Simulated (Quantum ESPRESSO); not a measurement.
# Bilayer AB-type graphene: surface electronic structure, part 5 of 7

Aim: the bands that angle-resolved photoemission would see on bilayer AB-type graphene, and the vacuum level.

What experiments report for this system:
- Band energy, crossing of 2p-pi and 2p-sigma bands, below Fermi level: 5.8 eV (UPS, He I; as-grown CVD bilayer on CuNi(111); UPS peak, not momentum resolved; band crossing assigned from literature; bilayer on metal substrate). “Chemically Induced Transformation of CVD-Grown Bilayer Graphene into Single Layer Diamond”, 2019, arxiv:1901.02131.
- Core-level shift, C 1s shift of bilayer relative to monolayer: -160 meV (synchrotron scanning photoelectron microscopy; exfoliated bilayer against CVD monolayer, both suspended; Difference of binding energies from different spots; lay 1L value has 0.05 eV uncertainty). “Intrinsic core level photoemission of suspended graphene”, 2018, arxiv:1807.11870.
- Band energy, splitting of the two pi bands at M, lower two branches (uncovered regions): 0.38 eV (ARPES; bilayer graphene on SiC half covered by 1H-TaSe2; 10 K; Lower two branches in a spectrum showing two sets of pi bands; assigned by comparison with as-grown graphene; doped by SiC substrate). “Controlling structure and interfacial interaction of monolayer TaSe2 on bilayer graphene”, 2024, pmc:11018566.

Quantum ESPRESSO 7.5; DFT, PBEsol, plane waves, ultrasoft GBRV pseudopotentials, scalar-relativistic.

So far, work function, upper face (eV): step 5 (planar potential and vacuum level) 4.33.

### Step 6. Projected DOS and spectra (continued)

The intensity has structure finer than the step of the table below, so its rows give means over 0.5 eV, whole bins alone (the curve runs from -20.0 to 1.39 eV). Peaks (eV: height): C K -8.11: 65.6, -6.61: 99.1, -4.71: 81.4, -4.01: 75.2; C K, E along x -8.11: 89.3, -7.21: 88.2, -6.61: 111, -4.71: 76.3; C K, E along y -8.11: 89.4, -7.21: 88.2, -6.61: 111, -4.71: 76.4; C K, E along z -4.91: 111, -4.01: 114, -3.01: 127, -2.31: 148.

Shapes are the site's partial DOS without matrix elements, which overweights lines from ligand s bands. Table of intensity by emission energy less the core level's binding energy, zero at the Fermi level; means over each step; values in % of the unpolarised maximum:

| emission energy less the core level's binding energy (eV) | C K | C K, E along x | C K, E along y | C K, E along z |
| --- | --- | --- | --- | --- |
| -19.5 | 1.38 | 2.02 | 2.02 | 0.100 |
| -19.0 | 4.73 | 7.04 | 7.04 | 0.116 |
| -18.5 | 7.47 | 11.2 | 11.2 | 0.0899 |
| -18.0 | 9.52 | 14.2 | 14.2 | 0.0766 |
| -17.5 | 11.7 | 17.6 | 17.6 | 0.0713 |
| -17.0 | 12.5 | 18.7 | 18.7 | 0.0687 |
| -16.5 | 12.5 | 18.7 | 18.7 | 0.0700 |
| -16.0 | 16.4 | 24.6 | 24.6 | 0.0748 |
| -15.5 | 13.6 | 20.3 | 20.3 | 0.0785 |
| -15.0 | 18.4 | 27.6 | 27.6 | 0.0867 |
| -14.5 | 16.4 | 24.5 | 24.5 | 0.0945 |
| -14.0 | 16.0 | 24.0 | 24.0 | 0.105 |
| -13.5 | 12.2 | 18.3 | 18.3 | 0.116 |
| -13.0 | 20.4 | 30.6 | 30.6 | 0.132 |
| -12.5 | 27.0 | 40.4 | 40.4 | 0.151 |
| -12.0 | 25.3 | 37.8 | 37.8 | 0.176 |
| -11.5 | 23.4 | 35.0 | 35.0 | 0.208 |
| -11.0 | 21.6 | 32.2 | 32.2 | 0.250 |
| -10.5 | 25.8 | 38.5 | 38.5 | 0.311 |
| -10.0 | 29.6 | 44.1 | 44.1 | 0.401 |
| -9.5 | 31.4 | 46.8 | 46.8 | 0.552 |
| -9.0 | 38.5 | 57.4 | 57.4 | 0.864 |
| -8.5 | 28.2 | 40.8 | 40.8 | 2.91 |
| -8.0 | 54.4 | 68.9 | 69.0 | 25.2 |
| -7.5 | 55.9 | 61.0 | 61.1 | 45.5 |
| -7.0 | 77.4 | 79.2 | 79.2 | 73.7 |
| -6.5 | 96.2 | 104 | 104 | 80.4 |
| -6.0 | 84.0 | 87.5 | 87.5 | 77.0 |
| -5.5 | 73.2 | 67.2 | 67.2 | 85.3 |
| -5.0 | 64.3 | 50.6 | 50.6 | 91.6 |
| -4.5 | 57.0 | 46.2 | 46.2 | 78.6 |
| -4.0 | 64.7 | 45.6 | 45.6 | 103 |
| -3.5 | 53.1 | 34.6 | 34.6 | 90.1 |
| -3.0 | 51.9 | 18.6 | 18.5 | 119 |
| -2.5 | 44.6 | 1.72 | 1.71 | 130 |
| -2.0 | 35.9 | 0.626 | 0.625 | 107 |
| -1.5 | 21.1 | 0.410 | 0.409 | 62.4 |
| -1.0 | 13.3 | 0.303 | 0.302 | 39.3 |
| -0.5 | 5.71 | 0.237 | 0.237 | 16.7 |
| 0.0 | 2.15 | 0.193 | 0.193 | 5.92 |
| 0.5 | 0.430 | 0.162 | 0.162 | 0.958 |
| 1.0 | 0.283 | 0.138 | 0.138 | 0.572 |

Sums over each group's atoms; left-over states aren't shared out by site. Site centres, by row:

| group | element | shell | occupied states | centre of occupied part (eV) | centre up to the window's top (eV) |
| --- | --- | --- | --- | --- | --- |
| layer 1 | C | 2s | 1.795 | -14.59 | -12.59 |
| layer 1 | C | 2p | 6.127 | -7.522 | -5.091 |
| layer 2 | C | 2s | 1.795 | -14.59 | -12.59 |
| layer 2 | C | 2p | 6.127 | -7.522 | -5.091 |

The spectra weight each projected shell by its atomic cross section (Dirac–Hartree–Slater) and angular factor, for unpolarised light with the analyser at 54.7° from the beam. Broadening, on top of any smearing of the DOS itself: a Gaussian of 0.6 eV and a Lorentzian of 0.05 eV plus 0 times the binding energy (full widths), Fermi edge at 77 K. Each atom is damped by exp[−depth/(λ cos θ)], θ = 60° from the normal, λ from the universal curve. Curves are cut 10 eV under the photon energy, above any shell that the free atom's threshold puts out of reach, or at the lower edge of the window: 11.2 eV at 21.2 eV, 20 eV at 40.8 eV, 20 eV at 1486.7 eV and 20 eV at 5950 eV. Dipole terms alone, which is rough above 3 keV; no background, satellites or final-state effects.

How the area divides among the shells (%):

| shell | 21.2 eV | 40.8 eV | 1486.7 eV | 5950 eV |
| --- | --- | --- | --- | --- |
| C 2s | 1.5 | 16.2 | 90.3 | 97.4 |
| C 2p | 98.5 | 83.8 | 9.7 | 2.6 |

Cross sections used, in Mb an electron:

| shell | 21.2 eV | 40.8 eV | 1486.7 eV | 5950 eV |
| --- | --- | --- | --- | --- |
| C 2s | 0.58 | 0.56 | 3.1e-4 | 5.1e-6 |
| C 2p | 2.7 | 0.84 | 9.8e-6 | 4.0e-8 |

The DOS rests on a finite mesh, so a small value at the Fermi level is uncertain. At the Fermi level the DOS is 0.09 states/eV a cell, a small value.

### Step 7. Bands by layer

The bands are solved at chosen points on the fixed potential, and their plane-wave coefficients give each state's share by layer.

bands.in reads:

```
&control
  calculation = 'bands'
  prefix = 'pes'
  outdir = './tmp'
  pseudo_dir = './pp'
  verbosity = 'high'
/
&system
  ibrav = 0
  nat = 4
  ntyp = 1
  ecutwfc = 40.0
  ecutrho = 200.0
  occupations = 'smearing'
  nbnd = 16
  smearing = 'fd'
  degauss = 0.00367
/
&electrons
  conv_thr = 2.4e-08
  mixing_beta = 0.3
  electron_maxstep = 120
  mixing_mode = 'local-TF'
  diago_full_acc = .true.
/
ATOMIC_SPECIES
C 12.0110 c_pbesol_v1.2.uspp.F.UPF
CELL_PARAMETERS angstrom
 2.458474190 0.000084940 0.000000000
 1.229200330 2.129122330 0.000000000
 0.000000000 0.000000000 18.503481880
ATOMIC_POSITIONS crystal
C 0.185049640 0.185049720 0.594615130
C 0.518411000 0.518410910 0.594597080
C 0.509189750 0.509189870 0.405402920
C 0.842551320 0.842551210 0.405384860
K_POINTS crystal
48
 -0.33333333 0.33333333 0.00000000 1
 -0.36666667 0.31666667 0.00000000 1
 -0.40000000 0.30000000 0.00000000 1
 -0.43333333 0.28333333 0.00000000 1
 -0.46666667 0.26666667 0.00000000 1
 0.50000000 0.25000000 0.00000000 1
 ! [... 40 more points ...]
 -0.36666667 0.26666667 0.00000000 1
 -0.35000000 0.30000000 0.00000000 1
```

Launch:

```console
OMP_NUM_THREADS=1 mpirun -n 4 pw.x -nk 4 -in bands.in > bands.out
```

Output:

```text
[banner, memory and clock lines left out]
Program PWSCF v.7.5 starts

          URL

     Atomic positions and unit cell read from directory:
     ./tmp/pes.save/

     G-vector sticks info

     bravais-lattice index     =            0
     lattice parameter (alat)  =       4.6458  a.u.
     unit-cell volume          =     653.5934 (a.u.)^3
     number of atoms/cell      =            4
     number of atomic types    =            1
     number of electrons       =        16.00
     number of Kohn-Sham states=           16
     kinetic-energy cutoff     =      40.0000  Ry
     charge density cutoff     =     200.0000  Ry
     Exchange-correlation= SLA  PW   PSX  PSC
                           (   1   4  10   8   0   0   0)

     celldm(1)=   4.645843  celldm(2)=   0.000000  celldm(3)=   0.000000
     celldm(4)=   0.000000  celldm(5)=   0.000000  celldm(6)=   0.000000

     crystal axes: (cart. coord. in units of alat)
               a(1) = (   1.000000   0.000035   0.000000 )
               a(2) = (   0.499985   0.866034   0.000000 )
               a(3) = (   0.000000   0.000000   7.526409 )

     reciprocal axes: (cart. coord. in units 2 pi/alat)
               b(1) = (  1.000020 -0.577339  0.000000 )
               b(2) = ( -0.000040  1.154712  0.000000 )
               b(3) = (  0.000000  0.000000  0.132865 )

     PseudoPot. # 1 for C  read from file:
     ./pp/c_pbesol_v1.2.uspp.F.UPF
     Pseudo is Ultrasoft + core correction, Zval =  4.0
     Generated by new atomic code, or converted to UPF format
     Using radial grid of  721 points,  4 beta functions with:
                l(1) =   0
                l(2) =   0
                l(3) =   1
                l(4) =   1
     Q(r) pseudized with  8 coefficients,  rinner =    1.100   1.100   1.100

     atomic species   valence    mass     pseudopotential
     C                 4.00    12.01100     C ( 1.00)

     No symmetry found

                                    s                        frac. trans.

      isym =  1     identity

 cryst.   s( 1) = (     1          0          0      )
                  (     0          1          0      )
                  (     0          0          1      )

 cart.    s( 1) = (  1.0000000 -0.0000000  0.0000000 )
                  ( -0.0000000  1.0000000  0.0000000 )
                  (  0.0000000  0.0000000  1.0000000 )

   Cartesian axes

     site n.     atom                  positions (alat units)
         1        C      tau(   1) = (   0.2775717   0.1602657   4.4753166  )
         2        C      tau(   2) = (   0.7776087   0.4489794   4.4751807  )
         3        C      tau(   3) = (   0.7637771   0.4409934   3.0512281  )
         4        C      tau(   4) = (   1.2638143   0.7297071   3.0510922  )

   Crystallographic axes

     site n.     atom                  positions (cryst. coord.)
         1        C      tau(   1) = (  0.1850496  0.1850497  0.5946151  )
         2        C      tau(   2) = (  0.5184110  0.5184109  0.5945971  )
         3        C      tau(   3) = (  0.5091897  0.5091899  0.4054029  )
         4        C      tau(   4) = (  0.8425513  0.8425512  0.4053849  )

     number of k points=    48  Fermi-Dirac smearing, width (Ry)=  0.0037
                       cart. coord. in units 2pi/alat
        k(    1) = (  -0.3333533   0.5773503   0.0000000), wk =   0.0416667
        k(    2) = (  -0.3666866   0.5773497   0.0000000), wk =   0.0416667
        k(    3) = (  -0.4000199   0.5773491   0.0000000), wk =   0.0416667
        k(    4) = (  -0.4333533   0.5773485   0.0000000), wk =   0.0416667
        k(    5) = (  -0.4666866   0.5773480   0.0000000), wk =   0.0416667
        k(    6) = (   0.5000000   0.0000086   0.0000000), wk =   0.0416667
        k(    7) = (   0.4666667   0.0000081   0.0000000), wk =   0.0416667
        k(    8) = (   0.4333333   0.0000075   0.0000000), wk =   0.0416667
        k(    9) = (   0.4000000   0.0000069   0.0000000), wk =   0.0416667
        k(   10) = (   0.3666667   0.0000063   0.0000000), wk =   0.0416667
        k(   11) = (   0.3333333   0.0000058   0.0000000), wk =   0.0416667
        k(   12) = (   0.3000000   0.0000052   0.0000000), wk =   0.0416667
        k(   13) = (   0.2666667   0.0000046   0.0000000), wk =   0.0416667
        k(   14) = (   0.2333333   0.0000040   0.0000000), wk =   0.0416667
        k(   15) = (   0.2000000   0.0000035   0.0000000), wk =   0.0416667
        k(   16) = (   0.1666667   0.0000029   0.0000000), wk =   0.0416667
[...]
cryst. coord.
[...]
k(   41) = (  -0.4666667   0.0666667   0.0000000), wk =   0.0416667
        k(   42) = (  -0.4500000   0.1000000   0.0000000), wk =   0.0416667
        k(   43) = (  -0.4333333   0.1333333   0.0000000), wk =   0.0416667
        k(   44) = (  -0.4166667   0.1666667   0.0000000), wk =   0.0416667
        k(   45) = (  -0.4000000   0.2000000   0.0000000), wk =   0.0416667
        k(   46) = (  -0.3833333   0.2333333   0.0000000), wk =   0.0416667
        k(   47) = (  -0.3666667   0.2666667   0.0000000), wk =   0.0416667
        k(   48) = (  -0.3500000   0.3000000   0.0000000), wk =   0.0416667

     Dense  grid:    31297 G-vectors     FFT dimensions: (  24,  24, 160)

     Smooth grid:    22473 G-vectors     FFT dimensions: (  20,  20, 144)

     Dynamical RAM for                 wfc:       0.68 MB

     Dynamical RAM for     wfc (w. buffer):       0.68 MB

     Dynamical RAM for           str. fact:       0.48 MB

     Dynamical RAM for           local pot:       0.00 MB

     Dynamical RAM for          nlocal pot:       1.36 MB

     Dynamical RAM for                qrad:       0.32 MB

     Dynamical RAM for          rho,v,vnew:       3.54 MB

     Dynamical RAM for           G-vectors:       1.96 MB

     Dynamical RAM for          h,s,v(r/c):       0.05 MB

     Dynamical RAM for          <psi|beta>:       0.01 MB

     Dynamical RAM for                 psi:       1.36 MB

     Dynamical RAM for                hpsi:       1.36 MB

     Dynamical RAM for                spsi:       1.36 MB

     Dynamical RAM for      wfcinit/wfcrot:       1.37 MB

     Dynamical RAM for           addusdens:       5.97 MB

     The potential is recalculated from file :
     ./tmp/pes.save/charge-density

     negative rho (up, down):  1.170E-04 0.000E+00
     Starting wfcs are   16 randomized atomic wfcs

     Band Structure Calculation
     Davidson diagonalization with overlap

     Computing kpt #:     1  of    12 on this pool

     Computing kpt #:     2  of    12 on this pool

     Computing kpt #:     3  of    12 on this pool

     Computing kpt #:     4  of    12 on this pool

     Computing kpt #:     5  of    12 on this pool

     Computing kpt #:     6  of    12 on this pool

     Computing kpt #:     7  of    12 on this pool

     Computing kpt #:     8  of    12 on this pool

     Computing kpt #:     9  of    12 on this pool

     Computing kpt #:    10  of    12 on this pool

     Computing kpt #:    11  of    12 on this pool

     Computing kpt #:    12  of    12 on this pool

     ethr =  1.50E-10,  avg # of iterations = 45.5

     End of band structure calculation

          k =-0.3334 0.5774 0.0000 (  2757 PWs)   bands (ev):

   -12.7909 -12.7570 -12.7547 -12.7240 -10.8668 -10.8653  -0.4770  -0.2265
    -0.2087   0.0541  10.1786  10.2381  12.3982  12.7354  12.7533  13.5786

          k =-0.3667 0.5773 0.0000 (  2743 PWs)   bands (ev):

   -13.2150 -13.1625 -12.4232 -12.3895 -10.7514 -10.7365  -0.8942  -0.5501
     0.1489   0.4248  10.2226  10.2787  12.1204  12.6466  12.8368  13.3387

          k =-0.4000 0.5773 0.0000 (  2755 PWs)   bands (ev):

   -13.7627 -13.6996 -12.0408 -12.0084 -10.4709 -10.4507  -1.4637  -1.0433
     0.6742   0.9432  10.3221  10.3719  11.4580  12.6142  12.6457  12.8431

          k =-0.4334 0.5773 0.0000 (  2767 PWs)   bands (ev):

   -14.3408 -14.2709 -11.6267 -11.5958 -10.1037 -10.0820  -2.0620  -1.5769
     1.2451   1.5075  10.3608  10.4085  10.7435  12.0418  12.0910  12.5650

          k =-0.4667 0.5773 0.0000 (  2757 PWs)   bands (ev):

   -14.9170 -14.8418 -11.1817 -11.1523  -9.6833  -9.6616  -2.6703  -2.1304
     1.8555   2.1109   9.8429  10.0909  10.5169  11.2908  11.7083  12.3791

          k = 0.5000 0.0000 0.0000 (  2793 PWs)   bands (ev):

   -15.4765 -15.3969 -10.7069 -10.6791  -9.2255  -9.2045  -3.2753  -2.6897
     2.5017   2.7493   9.0861   9.5157  10.1461  10.7393  11.4312  11.9692

          k = 0.4667 0.0000 0.0000 (  2805 PWs)   bands (ev):

   -16.0117 -15.9282 -10.2033 -10.1771  -8.7392  -8.7194  -3.8670  -3.2430
     3.1804   3.4194   8.3518   8.8443   9.4694  10.3536  10.9101  11.4889

          k = 0.4333 0.0000 0.0000 (  2811 PWs)   bands (ev):

   -16.5181 -16.4310  -9.6725  -9.6479  -8.2315  -8.2129  -4.4373  -3.7811
     3.8875   4.1170   7.6564   8.1715   8.7694   9.8968  10.2821  11.0260

          k = 0.4000 0.0000 0.0000 (  2803 PWs)   bands (ev):

[...]
k = 0.3667 0.0000 0.0000 (  2807 PWs)   bands (ev):

[...]
k = 0.3333 0.0000 0.0000 (  2797 PWs)   bands (ev):

[...]
k = 0.3000 0.0000 0.0000 (  2801 PWs)   bands (ev):

[...]
k = 0.2667 0.0000 0.0000 (  2807 PWs)   bands (ev):

[...]
k = 0.2333 0.0000 0.0000 (  2817 PWs)   bands (ev):

[...]
k = 0.2000 0.0000 0.0000 (  2809 PWs)   bands (ev):

[...]
k = 0.1667 0.0000 0.0000 (  2817 PWs)   bands (ev):

[...]
k = 0.1333 0.0000 0.0000 (  2817 PWs)   bands (ev):

[...]
k = 0.1000 0.0000 0.0000 (  2805 PWs)   bands (ev):

[...]
k = 0.0667 0.0000 0.0000 (  2807 PWs)   bands (ev):

[...]
k = 0.0333 0.0000 0.0000 (  2813 PWs)   bands (ev):

[...]
k = 0.0000 0.0000 0.0000 (  2831 PWs)   bands (ev):

[...]
k = 0.0278-0.0160 0.0000 (  2813 PWs)   bands (ev):

[...]
k = 0.0556-0.0321 0.0000 (  2812 PWs)   bands (ev):

[...]
k = 0.0833-0.0481 0.0000 (  2822 PWs)   bands (ev):

[...]
k = 0.1111-0.0641 0.0000 (  2802 PWs)   bands (ev):

[...]
k = 0.1389-0.0802 0.0000 (  2802 PWs)   bands (ev):

[...]
k = 0.1667-0.0962 0.0000 (  2796 PWs)   bands (ev):

[...]
k = 0.1944-0.1123 0.0000 (  2806 PWs)   bands (ev):

[...]
k = 0.2222-0.1283 0.0000 (  2798 PWs)   bands (ev):

[...]
k = 0.2500-0.1443 0.0000 (  2800 PWs)   bands (ev):

[...]
k = 0.2778-0.1604 0.0000 (  2800 PWs)   bands (ev):

[...]
k = 0.3056-0.1764 0.0000 (  2792 PWs)   bands (ev):

[...]
k = 0.3333-0.1924 0.0000 (  2792 PWs)   bands (ev):

[...]
k = 0.3611-0.2085 0.0000 (  2788 PWs)   bands (ev):

[...]
k = 0.3889-0.2245 0.0000 (  2796 PWs)   bands (ev):

[...]
k = 0.4167-0.2406 0.0000 (  2806 PWs)   bands (ev):

[...]
k = 0.4445-0.2566 0.0000 (  2792 PWs)   bands (ev):

[...]
k = 0.4722-0.2726 0.0000 (  2790 PWs)   bands (ev):

[...]
k = 0.5000-0.2887 0.0000 (  2796 PWs)   bands (ev):

[...]
k =-0.4833 0.3175 0.0000 (  2794 PWs)   bands (ev):

[...]
k =-0.4667 0.3464 0.0000 (  2790 PWs)   bands (ev):

[...]
k =-0.4500 0.3753 0.0000 (  2778 PWs)   bands (ev):

[...]
k =-0.4333 0.4041 0.0000 (  2770 PWs)   bands (ev):

[...]
k =-0.4167 0.4330 0.0000 (  2764 PWs)   bands (ev):

[...]
k =-0.4000 0.4619 0.0000 (  2764 PWs)   bands (ev):

   -13.8484 -13.8089 -12.9269 -12.9002  -9.0960  -9.0598  -1.8855  -1.5955
     1.0458   1.1473  10.4920  10.7296  11.0557  11.1223  11.7179  11.8729

          k =-0.3834 0.4907 0.0000 (  2762 PWs)   bands (ev):

   -13.6297 -13.5911 -12.7520 -12.7296  -9.7188  -9.6810  -1.5750  -1.2880
     0.8728   0.8959  10.6194  10.6639  11.4658  11.8466  11.9447  12.1126

          k =-0.3667 0.5196 0.0000 (  2742 PWs)   bands (ev):

   -13.3776 -13.3401 -12.6014 -12.5878 -10.2923 -10.2576  -1.2195  -0.9362
     0.5609   0.6391  10.3859  10.4360  12.0408  12.3056  12.3326  12.7874

          k =-0.3500 0.5485 0.0000 (  2750 PWs)   bands (ev):

   -13.0926 -13.0562 -12.5606 -12.5548 -10.7190 -10.6979  -0.8235  -0.5456
     0.1576   0.3320  10.2301  10.2872  12.2835  12.5668  12.7155  13.4046

     XML data file, pseudopotentials, collected wavefunctions

                                        0.00s GPU  (     648 calls)
```

Wall time 6.4 s (4 MPI ranks of Arm Neoverse V1, shared host).

A(k,E), total over k along the path and E. Zero: Fermi level.

Ten even steps from '0' (0.00 eV⁻¹) to '9' (3.75 eV⁻¹), each cell a mean:
```
000210000023332000001200000000
000300000000100000000300000000
002100000000000000000220000000
003000000000000000000034332000
022000000000000000000013345410
130000000000000000000000001341
510000000000000000000000000025
710000000000000000000000000017
230000000000000000000000000142
031000000000000000000000001420
013000000000000000000000124300
002100000000100000000024542000
001200000015851000000142210000
000220000169697200001310000000
000121000571116620002200000000
000022003520002452023000000000
000002215400000325431000000000
000001364100000142761000000000
000000565000000044345311000000
000000573200000136101455400000
000003343232113334100001330000
000013311322222312200000031000
```
Columns: k along the path (Å⁻¹) from 0 to 4.03; rows upwards: E (eV) from -7.7 to 3.7.

A(k,E), top over k along the path and E. Zero: Fermi level.

Ten even steps from '0' (0.00 eV⁻¹) to '9' (1.85 eV⁻¹), each cell a mean:
```
000210000012221000001200000000
000300000000000000000200000000
002100000000000000000120000000
003000000000000000000033321000
022000000000000000000012334410
130000000000000000000000000241
510000000000000000000000000025
610000000000000000000000000016
220000000000000000000000000032
021000000000000000000000001320
013000000000000000000000124200
002100000000100000000024442000
000200000015851000000132100000
000220000169697200000310000000
000021000571116620002200000000
000012003520002452022000000000
000002215400000325431000000000
000001364100000132761000000000
000000465000000044345311000000
000000563100000135101455400000
000003332221112224100001330000
000013311222211212200000031000
```
Columns: k along the path (Å⁻¹) from 0 to 4.03; rows upwards: E (eV) from -7.7 to 3.7.

(Continued in part 6 of 7.)

[Logs are printed without paths, hosts, clocks, repeated set-up lines and the standing remarks that a program may print on its own settings, such as how far it seeks lower states.]

[Hosts, paths, dates, database ids (printed as entryN), source tags and the programs' standing remarks are cut or masked in the printed files.]

[Maps of the electrostatic potential energy from the unnamed code leave out the sawtooth potential of an applied field or a dipole correction, so their vacuum need not be flat; work functions include it.]
